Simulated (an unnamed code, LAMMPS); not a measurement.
**Hybrid functionals on liquid (K,Na)(Br,F) at 1400 K (358 atoms)**

Aim: see how levels and forces of liquid (K,Na)(Br,F) at 1400 K (358 atoms) change from semilocal to hybrid functionals, and at what cost.

Program: the unnamed code. Level of theory: Kohn-Sham DFT, PBE, PAW (set soft_2), plane waves. Results are calculated unless marked as measured.

**1. Set-up**

The cell holds 358 atoms: 86 K, 93 Na, 57 Br and 122 F. Cell: a = 22.331 Å, b = 22.331 Å, c = 22.331 Å, α = 90.0°, β = 90.0°, γ = 90.0°. 358 atoms (86 K, 93 Na, 57 Br, 122 F) placed at random at 1.84 g/cm³, melted at 1800 K for 10 ps at fixed volume with the Lennard-Jones and Coulomb ion parameters for SPC/E (Joung and Cheatham, J. Phys. Chem. B 112, 9020 (2008)), full charges. Snapshot at the end of a hold of 20 ps at 1400 K and fixed volume.

Before any run, some limits are plain. The network of bonds at the start is that of the classical potential that made the cell, and needn't be the one that DFT or experiment would give. The ion parameters were fitted for water, not for melts, so the starting structure of this cell may lie well off the real melt's. The Brillouin zone is sampled at Γ only, in a cell whose shortest periodic width is 22 Å.

**2. Making the structure**

A classical potential makes the cell.

This step: classical MD, Lennard-Jones and Coulomb ion parameters for SPC/E (Joung and Cheatham, J. Phys. Chem. B 112, 9020 (2008)), full charges (LAMMPS 22 Jul 2025 - Update 4).

in.lmp

```
# melt-quench of K86Na93Br57F122
units metal
atom_style charge
boundary p p p
region box block 0 22.3310 0 22.3310 0 22.3310
create_box 4 box
mass 1 39.0983   # K
mass 2 22.9898   # Na
mass 3 79.9040   # Br
mass 4 18.9984   # F
create_atoms 1 random 86 331658 NULL overlap 2.2 maxtry 2000
create_atoms 2 random 93 331665 NULL overlap 2.2 maxtry 2000
create_atoms 3 random 57 331672 NULL overlap 2.2 maxtry 2000
create_atoms 4 random 122 331679 NULL overlap 2.2 maxtry 2000
pair_style lj/cut/coul/long 9.0
pair_modify mix arithmetic tail yes
pair_coeff 1 1 0.018634 2.8384   # K
pair_coeff 2 2 0.015292 2.1595   # Na
pair_coeff 3 3 0.001169 4.9017   # Br
pair_coeff 4 4 0.000321 4.0215   # F
set type 1 charge 1
set type 2 charge 1
set type 3 charge -1
set type 4 charge -1
kspace_style pppm 1.0e-4
neigh_modify delay 0 every 1 check yes
thermo_style custom step time temp pe press density
thermo_modify norm yes
timestep 0.002
thermo 100
min_style cg
minimize 1e-4 1e-4 200 2000
reset_timestep 0
velocity all create 1800 331659 mom yes dist gaussian
# [... 14 lines left out ...]
compute msd all msd com yes
thermo 2500
fix md all nvt temp 1400 1400 0.2
run 10000 post no
print "== T1400: mean square displacement over the hold $(c_msd[4]:%.2f) A^2"
unfix md
uncompute msd
write_dump all custom T1400.dump id type xs ys zs modify sort id
```

Run with:

```console
$ lmp -in in.lmp -log none -nocite
```

Numbers of over 12 decimals in the logs are rounded to 6 here.

The log of the run:

```text
LAMMPS (22 Jul 2025 - Update 4)
Created orthogonal box = (0 0 0) to (22.331 22.331 22.331)
Created 86 atoms
Created 93 atoms
Created 57 atoms
Created 122 atoms
PPPM initialization ...
  G vector (1/distance) = 0.30754956
  grid = 15 15 15
  estimated relative force accuracy = 7.9413539e-05
   Step          Time           Temp          PotEng         Press         Density
         0   0              0              0.63035574     331959.55      1.8449894
       100   0.2            0             -4.0716515     -7358.8596      1.8449894
       117   0.234          0             -4.0829015     -7541.0817      1.8449894
Minimization stats:
  Stopping criterion = energy tolerance
  Energy initial, next-to-last, final =
     0.630355741175973  -4.08250501050446  -4.08290148100114
  Force two-norm initial, final = 727.00825 1.3679768
  Iterations, force evaluations = 117 121
   Step          Time           Temp          PotEng         Press         Density
         0   0              1800          -4.0829015      426.01231      1.8449894
       500   1              1752.1735     -3.8879805      4419.0252      1.8449894
      1000   2              1722.5232     -3.8822251      11384.39       1.8449894
   Step          Time           Temp          PotEng         Press         Density
      1000   2              1722.5232     -3.8822251      11384.39       1.8449894
      1666   3.332          1680.6129     -3.8627357      6725.1072      1.8449894
      2499   4.998          1616.2172     -3.8706846      2944.5422      1.8449894
      3332   6.664          1776.0852     -3.8490192      10096.172      1.8449894
      4165   8.33           1839.4173     -3.8539048      10385.773      1.8449894
      4998   9.996          1969.4086     -3.8476347      9943.3471      1.8449894
[... 2 lines left out ...]
   Step          Time           Temp          PotEng         Press         Density
[... 5 lines left out ...]
   Step          Time           Temp          PotEng         Press         Density
[... 2 lines left out ...]
     12500   25             1310.2552     -3.927561       5209.54        1.8449894
     15000   30             1436.7223     -3.9070843      6452.1145      1.8449894
     17500   35             1443.2892     -3.9256828      2331.3667      1.8449894
     18500   37             1363.1793     -3.9224395     -2152.3455      1.8449894
== T1400: mean square displacement over the hold 77.19 A^2
```

**3. Plane-wave single point**

This run is the reference for what follows, at a cutoff of 420 eV.

input.yaml

```yaml
crystal:
  lattice:
    - [22.331, 0.0, 0.0]
    - [0.0, 22.331, 0.0]
    - [0.0, 0.0, 22.331]
  atoms:
    - { symbol: K, position: [0.31445, 0.92575, 0.71323] }
    - { symbol: K, position: [0.89138, 0.35025, 0.67265] }
    - { symbol: K, position: [0.83297, 0.35115, 0.02564] }
    - { symbol: K, position: [0.87064, 0.52918, 0.57093] }
    - { symbol: K, position: [0.83769, 0.68436, 0.01555] }
    - { symbol: K, position: [0.18396, 0.56389, 0.24952] }
    - { symbol: K, position: [0.52894, 0.3855, 0.11435] }
    - { symbol: K, position: [0.70997, 0.53456, 0.30329] }
    - { symbol: K, position: [0.63167, 0.02794, 0.23733] }
    - { symbol: K, position: [0.89049, 0.07279, 0.21769] }
    - { symbol: K, position: [0.0331, 0.782, 0.2368] }
    - { symbol: K, position: [0.10407, 0.7005, 0.35726] }
    - { symbol: K, position: [0.55132, 0.00103, 0.94204] }
    - { symbol: K, position: [0.90901, 0.21305, 0.52158] }
    - { symbol: K, position: [0.55389, 0.13774, 0.4016] }
    - { symbol: K, position: [0.41676, 0.33435, 0.38503] }
    - { symbol: K, position: [0.61558, 0.77318, 0.7297] }
    - { symbol: K, position: [0.40936, 0.85374, 0.27835] }
    - { symbol: K, position: [0.87527, 0.01786, 0.76458] }
    - { symbol: K, position: [0.39976, 0.64005, 0.5487] }
    - { symbol: K, position: [0.34048, 0.41106, 0.65204] }
    - { symbol: K, position: [0.95201, 0.88026, 0.50543] }
    - { symbol: K, position: [0.4237, 0.06895, 0.56507] }
    - { symbol: K, position: [0.47835, 0.16512, 0.08907] }
    - { symbol: K, position: [0.12454, 0.26626, 0.04485] }
    - { symbol: K, position: [0.06437, 0.16958, 0.33558] }
    - { symbol: K, position: [0.49103, 0.02693, 0.21055] }
    - { symbol: K, position: [0.86089, 0.53281, 0.93143] }
    - { symbol: K, position: [0.16095, 0.66804, 0.56037] }
    - { symbol: K, position: [0.28336, 0.23374, 0.22156] }
    - { symbol: K, position: [0.51462, 0.64096, 0.41731] }
    - { symbol: K, position: [0.09008, 0.03171, 0.4409] }
    [... 320 atom lines left out ...]
    - { symbol: F, position: [0.62076, 0.50089, 0.3505] }
    - { symbol: F, position: [0.85325, 0.79057, 0.73176] }
    - { symbol: F, position: [0.24128, 0.09706, 0.2474] }
    - { symbol: F, position: [0.68291, 0.75741, 0.50455] }
    - { symbol: F, position: [0.99929, 0.51618, 0.01384] }
    - { symbol: F, position: [0.54161, 0.91454, 0.4731] }
kpoints:
  mp_grid: { grid: [1, 1, 1] }
hamiltonian:
  xc: pbe
scf:
  occupations: { method: gaussian, width: 0.05 }
output:
  forces: true
  stress: true
  populations: true
  dos:
    method: { smearing: { sigma: 0.08 } }
    de: 0.1
    projected: { site_lists: { Br: [Br], F: [F], K: [K], Na: [Na] } }
  eigenvalues: true
  write_density: true
  write_potential: true
  volumetric_format: npy
```

Run with:

```console
$ dft run input.yaml --threads 32 --pin off --max-ram 143360MiB --backend cuda --events-out ev --progress --plain --runs-dir out
```

The log of the run:

```text
Engine: dft, aarch64-unknown-linux-gnu
Pseudopotentials: kind: paw
Pseudopotential: K, paw, valence charge 9, recommended cutoff 420 eV (normal), K.paw
Pseudopotential: Na, paw, valence charge 9, recommended cutoff 420 eV (normal), Na.paw
Pseudopotential: Br, paw, valence charge 7, recommended cutoff 420 eV (normal), Br.paw
Pseudopotential: F, paw, valence charge 7, recommended cutoff 420 eV (normal), F.paw
[... 5 lines on functional and potentials left out ...]
device memory: the entry about to start is reckoned to put 38.2 GiB on a device that reports 182.5 GiB free
GPU FFT provider: cuFFT
GPU libraries: cuBLAS 13.8.1, cuFFT 12.4.0, cuSOLVER 12.3.2
GPU matrix products: emulated (plane waves: as basis.precision tells), large ones in fixed point in workspaces of 1.00 GiB
Crystal: 358 atoms, lattice volume = 11135.879 Å³
Basis set: ecut = 420 eV, 217471 PW (Γ), exchange–correlation on 300×300×300 points (8 copies of the dense FFT grid, shifted against one another)
Bands: 1790, of which v1, the nominal top of the filled ones, is band 1432 counted from 1 (1431 counted from 0)
Symmetry: 1 space group operations
Space group: P1 (ITA 1), of the structure as read, at distance tolerance 2.2e-4 Å
k-points: 1
[... 9 lines on functional and potentials left out ...]
Initial density: superposition of atomic densities (neutral atoms: chi_scale 0, normalization atom), corrected by the library's trained network
Initial wavefunctions: pseudopotential atomic-orbital guess
GPU buffer pool allocated for 3375000 grid points (all kernels)
GPU transforms: local potential and band sums: pruned to the plane-wave sphere, on 150×150×150
Functional: x = pbe(κ = 0.804, μ = 0.219515), c = pbe(β = 0.066725)
SCF iter   1: F=—  HF=-528162.672613 eV  |F-HF|=—  |Δ(HF+E_count)|=         —  Δρ=1.15e-3  dr2=3.48e-1  ethr=1.77e-3  ⟨swp⟩=6.0  Hψ=7681  notcnv=0  defer=305
preconditioner: auto → Resta (q_TF=auto, 2.176 Å⁻¹)  ε∞=2.6  [insulator: Δε(μ)=2.493 eV  Ē_g=11.639 eV  σ=0.050 eV  W_gap=1.00  n_scr=1934 (ndim 8)  ℏωp=14.5 eV  f_vac=0.311  D(μ)=0.00/eV (n_scr^D=0)  ε∞_Penn≈2.6]
SCF iter   2: F=—  HF=-528162.591873 eV  |F-HF|=—  |Δ(HF+E_count)|=   8.07e-2  Δρ=6.61e-4  dr2=9.61e-2  ethr=1.22e-5  ⟨swp⟩=2.0  Hψ=3013  notcnv=0  defer=349
SCF iter   3: F=—  HF=-528162.595497 eV  |F-HF|=—  |Δ(HF+E_count)|=   3.62e-3  Δρ=5.08e-4  dr2=3.83e-2  ethr=3.35e-6  ⟨swp⟩=2.0  Hψ=2404  notcnv=0  defer=349
SCF iter   4: F=—  HF=-528162.582795 eV  |F-HF|=—  |Δ(HF+E_count)|=   1.27e-2  Δρ=1.28e-4  dr2=3.61e-3  ethr=1.34e-6  ⟨swp⟩=2.0  Hψ=2406  notcnv=0  defer=349
SCF iter   5: F=—  HF=-528162.583102 eV  |F-HF|=—  |Δ(HF+E_count)|=   3.07e-4  Δρ=7.44e-5  dr2=5.11e-4  ethr=1.26e-7  ⟨swp⟩=2.0  Hψ=2358  notcnv=0  defer=349
SCF iter   6: F=—  HF=-528162.583097 eV  |F-HF|=—  |Δ(HF+E_count)|=   4.56e-6  Δρ=4.30e-5  dr2=1.58e-4  ethr=1.78e-8  ⟨swp⟩=2.0  Hψ=2418  notcnv=0  defer=349
SCF iter   7: F=—  HF=-528162.587613 eV  |F-HF|=—  |Δ(HF+E_count)|=   4.52e-3  Δρ=8.91e-6  dr2=1.05e-5  ethr=5.52e-9  ⟨swp⟩=2.0  Hψ=2753  notcnv=0  defer=351
SCF iter   8: F=—  HF=-528162.588656 eV  |F-HF|=—  |Δ(HF+E_count)|=   1.04e-3  Δρ=6.78e-6  dr2=3.41e-6  ethr=3.66e-10  ⟨swp⟩=3.0  Hψ=2872  notcnv=0  defer=351
SCF iter   9: F=—  HF=-528162.588656 eV  |F-HF|=—  |Δ(HF+E_count)|=   6.37e-7  Δρ=2.03e-6  dr2=2.98e-7  ethr=1.19e-10  ⟨swp⟩=3.0  Hψ=2423  notcnv=0  defer=351
SCF iter  10: F=-528162.588657 eV  HF=-528162.588657 eV  |F-HF|=3.14e-9  |Δ(HF+E_count)|=   4.70e-7  Δρ=6.40e-7  dr2=4.15e-8  ethr=3.49e-12  ⟨swp⟩=22.0  Hψ=17110  notcnv=0
SCF 1 converged in 10 iterations: F = -528162.588657 eV  dr2 = 4.15e-8
  greatest PAW one-centre occupation: 0.999 electrons in one spin orbital (limit 2), on the Na atom at site 92 (counted from 0), in its partial waves of l = 0
WARN: The input density's exchange-correlation potential varies sharply where the density is thin. Do not read a vacuum level from v_tot or v_xc, or from such a field of the output density. On a cell that repeats whose density bears no net charge and no dipole along the vacuum's axis use v_es (v_loc + v_h of the components); [...]
SCF converged after 10 iterations
Free energy (F): -528162.588657 eV
Harris-Foulkes:  -528162.588657 eV  (|F-HF|=3.14e-9)
Internal energy: -528162.588657 eV  (E = F + TS)
E sigma→0 (E₀):  -528162.588657 eV
Fermi energy:    1.447890 eV
--- Per-component energies (eV) ---
  E_band       = -40851.713885
  E_kinetic    = 65788.736821
  E_local      = -357745.787330  (includes V_loc(G=0)·N_el)
  E_nonlocal   = 24703.119643
  E_hartree    = 139284.314088
  E_xc         = -40154.942293
  E_vxc        = -37325.883095  (∫ρ·V_xc dr)
  E_paw        = -244176.563728  (= ΣΔE_a)
  E_vpaw       = -14840.761015  (= ΣTr[D̂ρ^β])
  E_aug_tail   = 0.246814  (compensation charges beyond the density's cutoff)
  E_ewald      = -115861.712672
  E_smearing   = -0.000000  (= −TS)
  E_closure    = 0.000000  (closes the sum)
  Σ components = -528162.588657   (vs F -528162.588657, Δ=0.00e0)
--- Forces (eV/Å), atoms counted from 1 ---
[... 358 lines of forces left out ...]
  max |Σ_I F_I| component: 1.59e-4 eV/Å
--- Stress (GPa, compression-positive) ---
       -1.934900      -0.236635      -0.028348
       -0.236635      -1.971021       0.046866
       -0.028348       0.046866      -1.737103
  P = ⅓ Tr σ = -1.8810 GPa (-18.810 kbar)
--- Band table (eV) ---
[... left out ...]
--- Löwdin populations: 358 sites ---
  site symbol       q [e]
[... 358 lines, one an atom, left out ...]
  spilling = 0.004020 (of n_electrons = 2864.000000)
```

Elapsed: 9.9 s, on 1 × NVIDIA GB200 with 32 threads of Arm Neoverse V2, shared host; peak memory 4 GiB; 39 s of CPU time.

That memory is the host's; the program planned up to 38.2 GiB on the GPU. Forces of this run were stored rounded, and per-atom blocks of the log weren't kept.

The program notes that the exchange-correlation potential is rough where the density is thin.

The run gave:

```
free energy                                      : -528162.5887 eV
free energy per atom                             : -1475.3145 eV/atom
SCF cycles                                       : 10
pressure                                         : -1.881 GPa
r.m.s. force component                           : 0.3377 eV/Å
longest force                                    : 1.415 eV/Å
Fermi energy                                     : 1.448 eV
gap (highest filled to lowest empty level) : 2.585 eV
spilling of the projection                       : 0.00402
```

The r.m.s. force component of 0.34 eV/Å and the pressure of -1.9 GPa set the scale for the differences below.

**4. Functional r2SCAN (500 eV)**

The meta-GGA r2SCAN uses the kinetic energy density as well as the density and its gradient. Besides, the cutoff goes from 420 to 500 eV.

This step: Kohn-Sham DFT, r2SCAN, PAW (set soft_2), plane waves (unnamed code).

input.yaml, as its differences from that of step 3:

```diff
@@ -10,3 +10,3 @@
 hamiltonian:
-  xc: pbe
+  xc: r2scan
 scf:
@@ -22,4 +22 @@
   eigenvalues: true
-  write_density: true
-  write_potential: true
-  volumetric_format: npy
```

The log of the run:

```text
[...]
GPU FFT provider: cuFFT
GPU libraries: cuBLAS 13.8.1, cuFFT 12.4.0, cuSOLVER 12.3.2
[...]
Crystal: 358 atoms, lattice volume = 11135.879 Å³
Basis set: ecut = 500 eV, 282545 PW (Γ), exchange–correlation on 720×720×720 points (64 copies of the dense FFT grid, shifted against one another)
Bands: 1790, of which v1, the nominal top of the filled ones, is band 1432 counted from 1 (1431 counted from 0)
Symmetry: 1 space group operations
[...]
k-points: 1
[...]
GPU buffer pool allocated for 5832000 grid points (all kernels)
GPU transforms: local potential: pruned to the plane-wave sphere, on 162×162×162; band sums: pruned to the plane-wave sphere, on 180×180×180
[...]
SCF iter   1: F=—  HF=-529529.779042 eV  |F-HF|=—  |Δ(HF+E_count)|=         —  Δρ=6.82e-3  dr2=4.87e0  dr2_τ=3.18e0  ethr=1.77e-3  ⟨swp⟩=6.0  Hψ=6837  notcnv=0  defer=279
[...]
SCF iter  10: F=—  HF=-529533.801212 eV  |F-HF|=—  |Δ(HF+E_count)|=   3.65e-6  Δρ=1.03e-6  dr2=1.62e-7  dr2_τ=8.03e-9  ethr=4.62e-11  ⟨swp⟩=2.0  Hψ=2686  notcnv=0  defer=351
SCF iter  11: F=-529533.801213 eV  HF=-529533.801213 eV  |F-HF|=2.25e-8  |Δ(HF+E_count)|=   4.82e-7  Δρ=7.70e-7  dr2=4.83e-8  dr2_τ=3.80e-9  ethr=3.49e-12  ⟨swp⟩=19.0  Hψ=10379  notcnv=0
SCF 1 converged in 11 iterations: F = -529533.801213 eV  dr2 = 4.83e-8
[...]
SCF converged after 11 iterations
Free energy (F): -529533.801213 eV
[...]
Internal energy: -529533.801213 eV  (E = F + TS)
E sigma→0 (E₀):  -529533.801213 eV
Fermi energy:    1.396194 eV
[...]
Σ components = -529533.801213   (vs F -529533.801213, Δ=0.00e0)
--- Forces (eV/Å), atoms counted from 1 ---
[... 358 lines of forces left out ...]
  max |Σ_I F_I| component: 2.68e-4 eV/Å
--- Stress (GPa, compression-positive) ---
       -2.649145      -0.245758      -0.032549
       -0.245758      -2.688402       0.048466
       -0.032549       0.048466      -2.437022
  P = ⅓ Tr σ = -2.5915 GPa (-25.915 kbar)
--- Band table (eV) ---
[... left out ...]
--- Löwdin populations: 358 sites ---
  site symbol       q [e]
[... 358 lines, one an atom, left out ...]
  spilling = 0.003718 (of n_electrons = 2864.000000)
```

Wall time 17 s (1 × NVIDIA GB200 with 32 threads); peak memory 5.2 GiB; 61 s of CPU time.

That memory is the host's; the program planned up to 49.9 GiB on the GPU.

Forces differ from the reference by 34 meV/Å r.m.s., 10 % of their size; the pressure by -0.71 GPa and the gap by +0.60 eV. It took 17 s and 11 cycles; the reference's time can't be set against it, since the two runs asked for unlike analyses.

**5. Functional LDA**

LDA has no gradient correction and tends to overbind.

This step: Kohn-Sham DFT, LDA, PAW (set soft_2), plane waves (unnamed code).

input.yaml, as its differences from that of step 4:

```diff
@@ -10,3 +10,3 @@
 hamiltonian:
-  xc: r2scan
+  xc: lda
 scf:
```

The log of the run:

```text
[...]
GPU FFT provider: cuFFT
GPU libraries: cuBLAS 13.8.1, cuFFT 12.4.0, cuSOLVER 12.3.2
[...]
Crystal: 358 atoms, lattice volume = 11135.879 Å³
Basis set: ecut = 420 eV, 217471 PW (Γ)
Bands: 1790, of which v1, the nominal top of the filled ones, is band 1432 counted from 1 (1431 counted from 0)
Symmetry: 1 space group operations
[...]
k-points: 1
[...]
GPU buffer pool allocated for 3375000 grid points (all kernels)
[...]
SCF iter   1: F=—  HF=-515841.022779 eV  |F-HF|=—  |Δ(HF+E_count)|=         —  Δρ=9.49e-3  dr2=7.57e0  ethr=1.77e-3  ⟨swp⟩=6.0  Hψ=6893  notcnv=0  defer=307
[...]
SCF iter  10: F=—  HF=-515838.841738 eV  |F-HF|=—  |Δ(HF+E_count)|=   2.36e-6  Δρ=2.76e-6  dr2=6.59e-7  ethr=6.35e-11  ⟨swp⟩=2.0  Hψ=2870  notcnv=0  defer=351
SCF iter  11: F=-515838.841739 eV  HF=-515838.841739 eV  |F-HF|=5.24e-8  |Δ(HF+E_count)|=   1.33e-7  Δρ=9.05e-7  dr2=9.03e-8  ethr=3.49e-12  ⟨swp⟩=17.0  Hψ=11200  notcnv=0
SCF 1 converged in 11 iterations: F = -515838.841739 eV  dr2 = 9.03e-8
[...]
SCF converged after 11 iterations
Free energy (F): -515838.841739 eV
[...]
Internal energy: -515838.841739 eV  (E = F + TS)
E sigma→0 (E₀):  -515838.841739 eV
Fermi energy:    1.034879 eV
[...]
Σ components = -515838.841739   (vs F -515838.841739, Δ=0.00e0)
--- Forces (eV/Å), atoms counted from 1 ---
[... 358 lines of forces left out ...]
  max |Σ_I F_I| component: 1.41e-3 eV/Å
--- Stress (GPa, compression-positive) ---
       -3.709919      -0.243248      -0.010058
       -0.243248      -3.721749       0.024220
       -0.010058       0.024220      -3.498919
  P = ⅓ Tr σ = -3.6435 GPa (-36.435 kbar)
--- Band table (eV) ---
[... left out ...]
--- Löwdin populations: 358 sites ---
  site symbol       q [e]
[... 358 lines, one an atom, left out ...]
  spilling = 0.004390 (of n_electrons = 2864.000000)
```

Run time: 9.2 s. Hardware: 1 × NVIDIA GB200 with 32 threads; peak memory 4.2 GiB.

That memory is the host's; the program planned up to 38.3 GiB on the GPU.

Forces differ from the reference by 87 meV/Å r.m.s., 26 % of their size; the pressure by -1.8 GPa and the gap by -0.21 eV.

(Part 1 of 2 ends here.)

[Logs are printed without paths, hosts, clocks, repeated set-up lines and the standing remarks that a program may print on its own settings, such as how far it seeks lower states.]

[Hosts, paths, dates, database ids (printed as entryN), source tags and the programs' standing remarks are cut or masked in the printed files.]
